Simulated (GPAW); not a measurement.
Consider CsBr (Pm-3m).

```
Cs Br
1.0
     4.28600    0.00000    0.00000
     0.00000    4.28600    0.00000
     0.00000    0.00000    4.28600
Cs Br
1 1
Direct
  0.00000 0.00000 0.00000
  0.50000 0.50000 0.50000
```

Absorber: atom 2, with 8 Cs at 3.71 Å (cubic, site symmetry m-3m). Method: GPAW, LDA, full core hole (charged cell), 8-atom cell with 7.4 Å between holes, 3×3×3 k points, dipole transitions, Gaussian full width 2.52 eV up to 4 eV, rising linearly to 3.5 eV at 25 eV.

The database entry behind the starting cell differs from later determinations by our own check (0.1 to 0.3 % short, probably kX units), so it need not match the best structure at ambient conditions.

What does the Br K edge look like?

Main maxima up to 30 eV above the zero (height): 3.6 eV (1.59), 15.8 eV (1.40), 23.0 eV (1.32) and 29.0 eV (1.42). A K edge sees empty p states on the absorber. 

The Br K spectrum (energy from the lowest empty level; intensity scaled to a mean of 1 over the first 20 eV):

```
E (eV)  intensity
  -2.0       0.00
  -1.0       0.02
   0.0       0.15
   1.0       0.51
   2.0       1.10
   3.0       1.53
   4.0       1.56
   5.0       1.29
   6.0       0.99
   7.0       0.81
   8.0       0.71
   9.0       0.68
  10.0       0.78
  11.0       0.89
  12.0       0.90
  13.0       0.92
  14.0       1.08
  15.0       1.33
  16.0       1.39
  17.0       1.20
  18.0       0.94
  19.0       0.80
  20.0       0.82
  21.0       0.98
  22.0       1.20
  23.0       1.32
  24.0       1.24
  25.0       1.03
  26.0       0.92
  27.0       1.04
  28.0       1.29
  29.0       1.42
  30.0       1.29
  31.0       1.00
```

The script folds with a Gaussian, whereas the core hole's own line is a Lorentzian, so the onset is too steep and the first peak too high. Lifetime broadening is put in by hand, and intensities beyond about 20 eV depend on it and on the partial waves. The structure is a published determination, not relaxed.

Wall times of the underlying runs (GPAW, LDA, CsBr, cutoff 430 eV), all on 4 MPI ranks of Arm Neoverse V2, shared host:

| run | atoms | k-mesh | spectrum's k-mesh | empty bands | core hole | wall time |
| --- | --- | --- | --- | --- | --- | --- |
| SCF | 2 | 6×6×6 | – | – | – | 3.3 s |
| core-level spectrum | 8 | 3×3×3 | 3×3×3 | 190 | FCH | 75 s |

[Banner, clock and machine lines of the logs are left out without a mark of their own.]

[Logs are printed without paths, hosts, clocks, repeated set-up lines and the standing remarks that a program may print on its own settings, such as how far it seeks lower states.]

[Hosts, paths, dates, database ids (printed as entryN), source tags and the programs' standing remarks are cut or masked in the printed files.]

[Lists of maxima count a maximum above −3 eV only where it reaches 4 % of the highest in the window and stands out from its surroundings by 2 % of it (1.5 % where it reaches 55 %); shoulders and weaker maxima are passed over, and of the rest the first, up to two pre-edge ones and the few strongest are named.]
